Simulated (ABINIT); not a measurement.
# Ag3SI (Pm-3m): one start, several treatments of the self-energy, part 2 of 2

Wanted: the gap of Ag3SI (Pm-3m) under several approximations, with cost.

ABINIT 10.8.3; PBEsol and many-body steps on it, plane waves. Known limits of the many-body steps: not at the basis limit; d shell near the gap, gap tends to lie low; no spin-orbit coupling; coarse k mesh.

So far. Step 4 (G0W0, Godby-Needs plasmon pole): The gap on the mesh goes from 0.67 eV to 1.38 eV, a correction of +0.70 eV. Step 5 (G0W0, von der Linden-Horsch plasmon pole): Against G0W0 in ABINIT (2×2×2 mesh, 112 bands, screening to 114.3 eV, Godby-Needs plasmon pole), the gap moves by −0.034 eV.

## 6. G0W0, Engel-Farid plasmon pole

Level of this step: G0W0 on PBEsol, plane waves, norm-conserving pseudopotentials (ABINIT).

Input file run.abi:

```
acell 3*1.0 Angstrom
rprim 
  4.890000000000 0.000000000000 0.000000000000
  0.000000000000 4.890000000000 0.000000000000
  0.000000000000 0.000000000000 4.890000000000
ntypat 3
znucl 47 16 53
natom 5
typat 1 1 1 2 3
xred 
  0.500000000000 0.500000000000 0.000000000000
  0.000000000000 0.500000000000 0.500000000000
  0.500000000000 0.000000000000 0.500000000000
  0.500000000000 0.500000000000 0.500000000000
  0.000000000000 0.000000000000 0.000000000000
pp_dirpath "pseudos"
pseudos "Ag.upf, S.upf, I.upf"
ecut 37
ngkpt 2 2 2
nshiftk 1
shiftk 0 0 0
kptopt 1
chksymbreak 0
istwfk *1
occopt 1
irdwfk 1
optdriver 4
nband 112
gwcalctyp 0
ecutsigx 37
symsigma 1
nkptgw 2
kptgw 
  0.5000000000 0.5000000000 0.0000000000
  0.0000000000 0.0000000000 0.0000000000
bdgw 
  34 37
  33 38
ecuteps 4.2
irdscr 1
ppmodel 4
indata_prefix "in"
outdata_prefix "out"
tmpdata_prefix "tmp"
```

On the command line:

```sh
OMP_NUM_THREADS=1 mpirun -n 4 abinit run.abi > log
```

Numbers of over 12 decimals in the logs are rounded to 6 here.

Output:

```text
.Version 10.8.3 of ABINIT. v10.8.2 released Aug 2026.

 Symmetries : space group Pm -3 m (#221); Bravais cP (primitive cubic)
[... echo of the input left out ...]
== DATASET  1 ==================================================================
-   mpi_nproc: 4, omp_nthreads: 1 (-1 if OMP is not activated)

--- !DatasetInfo
iteration_state: {dtset: 1, }
dimensions: {natom: 5, nkpt: 4, mband: 112, nsppol: 1, nspinor: 1, nspden: 1, mpw: 8480, }
cutoff_energies: {ecut:  37.0, pawecutdg:  -1.0, }
[...]
Band     E0 <VxcDFT>   SigX SigC(E0)      Z dSigC/dE  Sig(E)    E-E0       E
[...]
37   7.703 -12.962  -8.540  -3.543   0.817  -0.224 -12.244   0.719   8.421
       38   7.703 -12.962  -8.540  -3.543   0.817  -0.224 -12.244   0.719   8.421

== END DATASET(S) ==============================================================
================================================================================

 -outvars: echo values of variables after computation  --------
           etotal      0.0000000000E+00
            nband         112
             nkpt           4
          spgroup         221
 [... the other variables as echoed above ...]

 Calculation completed.
```

Wall time 14 s (4 MPI ranks of Intel Xeon Platinum 8175M at 2.50GHz (Skylake/Cascade Lake), shared host); peak memory 1.2 GiB; 54 s of CPU time.

Numbers from this step:

* G0W0 gap on the points computed: 1.329 eV
* starting gap on the mesh: 0.6743 eV
* k of the valence top: 0.5, 0.5, 0
* k of the conduction bottom: 0, 0, 0
* least direct G0W0 gap on the computed points: 1.489 eV

Against G0W0 in ABINIT (2×2×2 mesh, 112 bands, screening to 114.3 eV, Godby-Needs plasmon pole), the gap moves by −0.048 eV.

## 7. One-shot Hartree-Fock

This step: one-shot Hartree-Fock on PBEsol, plane waves, norm-conserving pseudopotentials.

run.abi: that of step 6 with these lines changed.

```diff
@@ -27,4 +27,4 @@
 optdriver 4
-nband 112
-gwcalctyp 0
+nband 39
+gwcalctyp 5
 ecutsigx 37
@@ -38,5 +38,4 @@
   33 38
-ecuteps 4.2
-irdscr 1
-ppmodel 4
+ixc_sigma 40
+fftgw 31
 indata_prefix "in"
```

Output:

```text
.Version 10.8.3 of ABINIT. v10.8.2 released Aug 2026.

 Symmetries : space group Pm -3 m (#221); Bravais cP (primitive cubic)
[... echo of the input left out ...]
== DATASET  1 ==================================================================
-   mpi_nproc: 4, omp_nthreads: 1 (-1 if OMP is not activated)

--- !DatasetInfo
iteration_state: {dtset: 1, }
dimensions: {natom: 5, nkpt: 4, mband: 39, nsppol: 1, nspinor: 1, nspden: 1, mpw: 8480, }
cutoff_energies: {ecut:  37.0, pawecutdg:  -1.0, }
[...]
Band     E0 <VxcDFT>   SigX SigC(E0)      Z dSigC/dE  Sig(E)    E-E0       E
[...]
37   7.703 -12.962  -8.540   0.000   1.000   0.000  -8.540   4.422  12.125
       38   7.703 -12.962  -8.540   0.000   1.000   0.000  -8.540   4.422  12.125

== END DATASET(S) ==============================================================
================================================================================

 -outvars: echo values of variables after computation  --------
           etotal      0.0000000000E+00
            nband          39
             nkpt           4
          spgroup         221
 [... the other variables as echoed above ...]

 Calculation completed.
```

Wall time 7.4 s (4 MPI ranks); peak memory 1 GiB; 29 s of CPU time.

Numbers from this step:

```
quasiparticle gap on the points computed              : 7.453 eV
starting gap on the mesh                              : 0.6743 eV
k of the valence top                                  : 0.5, 0.5, 0
k of the conduction bottom                            : 0, 0, 0
least direct quasiparticle gap on the computed points : 8.5 eV
```

Against G0W0 in ABINIT (2×2×2 mesh, 112 bands, screening to 114.3 eV, Godby-Needs plasmon pole), the gap moves by +6.076 eV.

## 8. The runs together

Times are wall times on 4 MPI ranks of Intel Xeon Platinum 8175M at 2.50GHz (Skylake/Cascade Lake), shared host, good to a factor of about two. A run's time includes the screening step that it read.

```
                                     run   mesh  bands  screening cutoff (eV)  DFT gap (eV)  gap on the mesh (eV)  direct (eV)  ε∞ used   time
          G0W0, Godby-Needs plasmon pole  2×2×2    112                  114.3         0.674                 1.377        1.599    22.47   85 s
G0W0, von der Linden-Horsch plasmon pole  2×2×2    112                  114.3         0.674                 1.343        1.430    22.47   79 s
          G0W0, Engel-Farid plasmon pole  2×2×2    112                  114.3         0.674                 1.329        1.489    22.47   74 s
                   one-shot Hartree-Fock  2×2×2      -                      -         0.674                 7.453        8.500        -  7.4 s
```

## 9. Summary of results

```
G0W0, Godby-Needs plasmon pole           : 1.377 eV
G0W0, von der Linden-Horsch plasmon pole : 1.343 eV
G0W0, Engel-Farid plasmon pole           : 1.329 eV
one-shot Hartree-Fock                    : 7.453 eV
known limits                             : not at the basis limit; d shell near the gap, gap tends to lie low; no spin-orbit coupling; coarse k mesh
```

**Reading.** G0W0, von der Linden-Horsch plasmon pole: −0.034 eV against G0W0, Godby-Needs plasmon pole. G0W0, Engel-Farid plasmon pole: −0.048 eV against G0W0, Godby-Needs plasmon pole. One-shot Hartree-Fock: +6.076 eV against G0W0, Godby-Needs plasmon pole. Bare exchange alone opens the gap to 7.45 eV; against G0W0, correlation takes back 6.08 eV. Bands and cutoff are finite, so the gap is not at the basis limit. The miss can reach some tenths of an eV and take either sign; the mesh is an error of its own. In the G0W0 runs levels were corrected at 2 k points alone, so a gap called «on the mesh» is the least over those, and an edge elsewhere would be missed. The 2×2×2 mesh is coarse for this cell, which bears on the long-range parts of exchange and screening. A d shell, filled or nearly so, lies near the gap. One-shot GW converges very slowly in bands there, not always from below, and on a semilocal start the gap tends to come out low; starts rich in exact exchange can overshoot instead. The many-body steps are scalar-relativistic: spin-orbit coupling is not in them.

[Paths, hosts, dates, memory and timing lines, banners, echoed tables and standing remarks are left out of the program output.]

[Logs are printed without paths, hosts, clocks, repeated set-up lines and the standing remarks that a program may print on its own settings, such as how far it seeks lower states.]

[Runs of the session that timed out or met a known fault of the program may be left out.]

[Hosts, paths, dates, database ids (printed as entryN), source tags and the programs' standing remarks are cut or masked in the printed files.]

[G0W0 gaps are taken among the corrected bands and points alone; a level outside them can change the order at an edge.]

[Where the unnamed code stands beside ABINIT at settings called matched, ABINIT's density can come from a denser mesh and the files from another edition; pairs whose starting gaps differed by over 0.03 eV were left out, so agreement reads better than it is.]
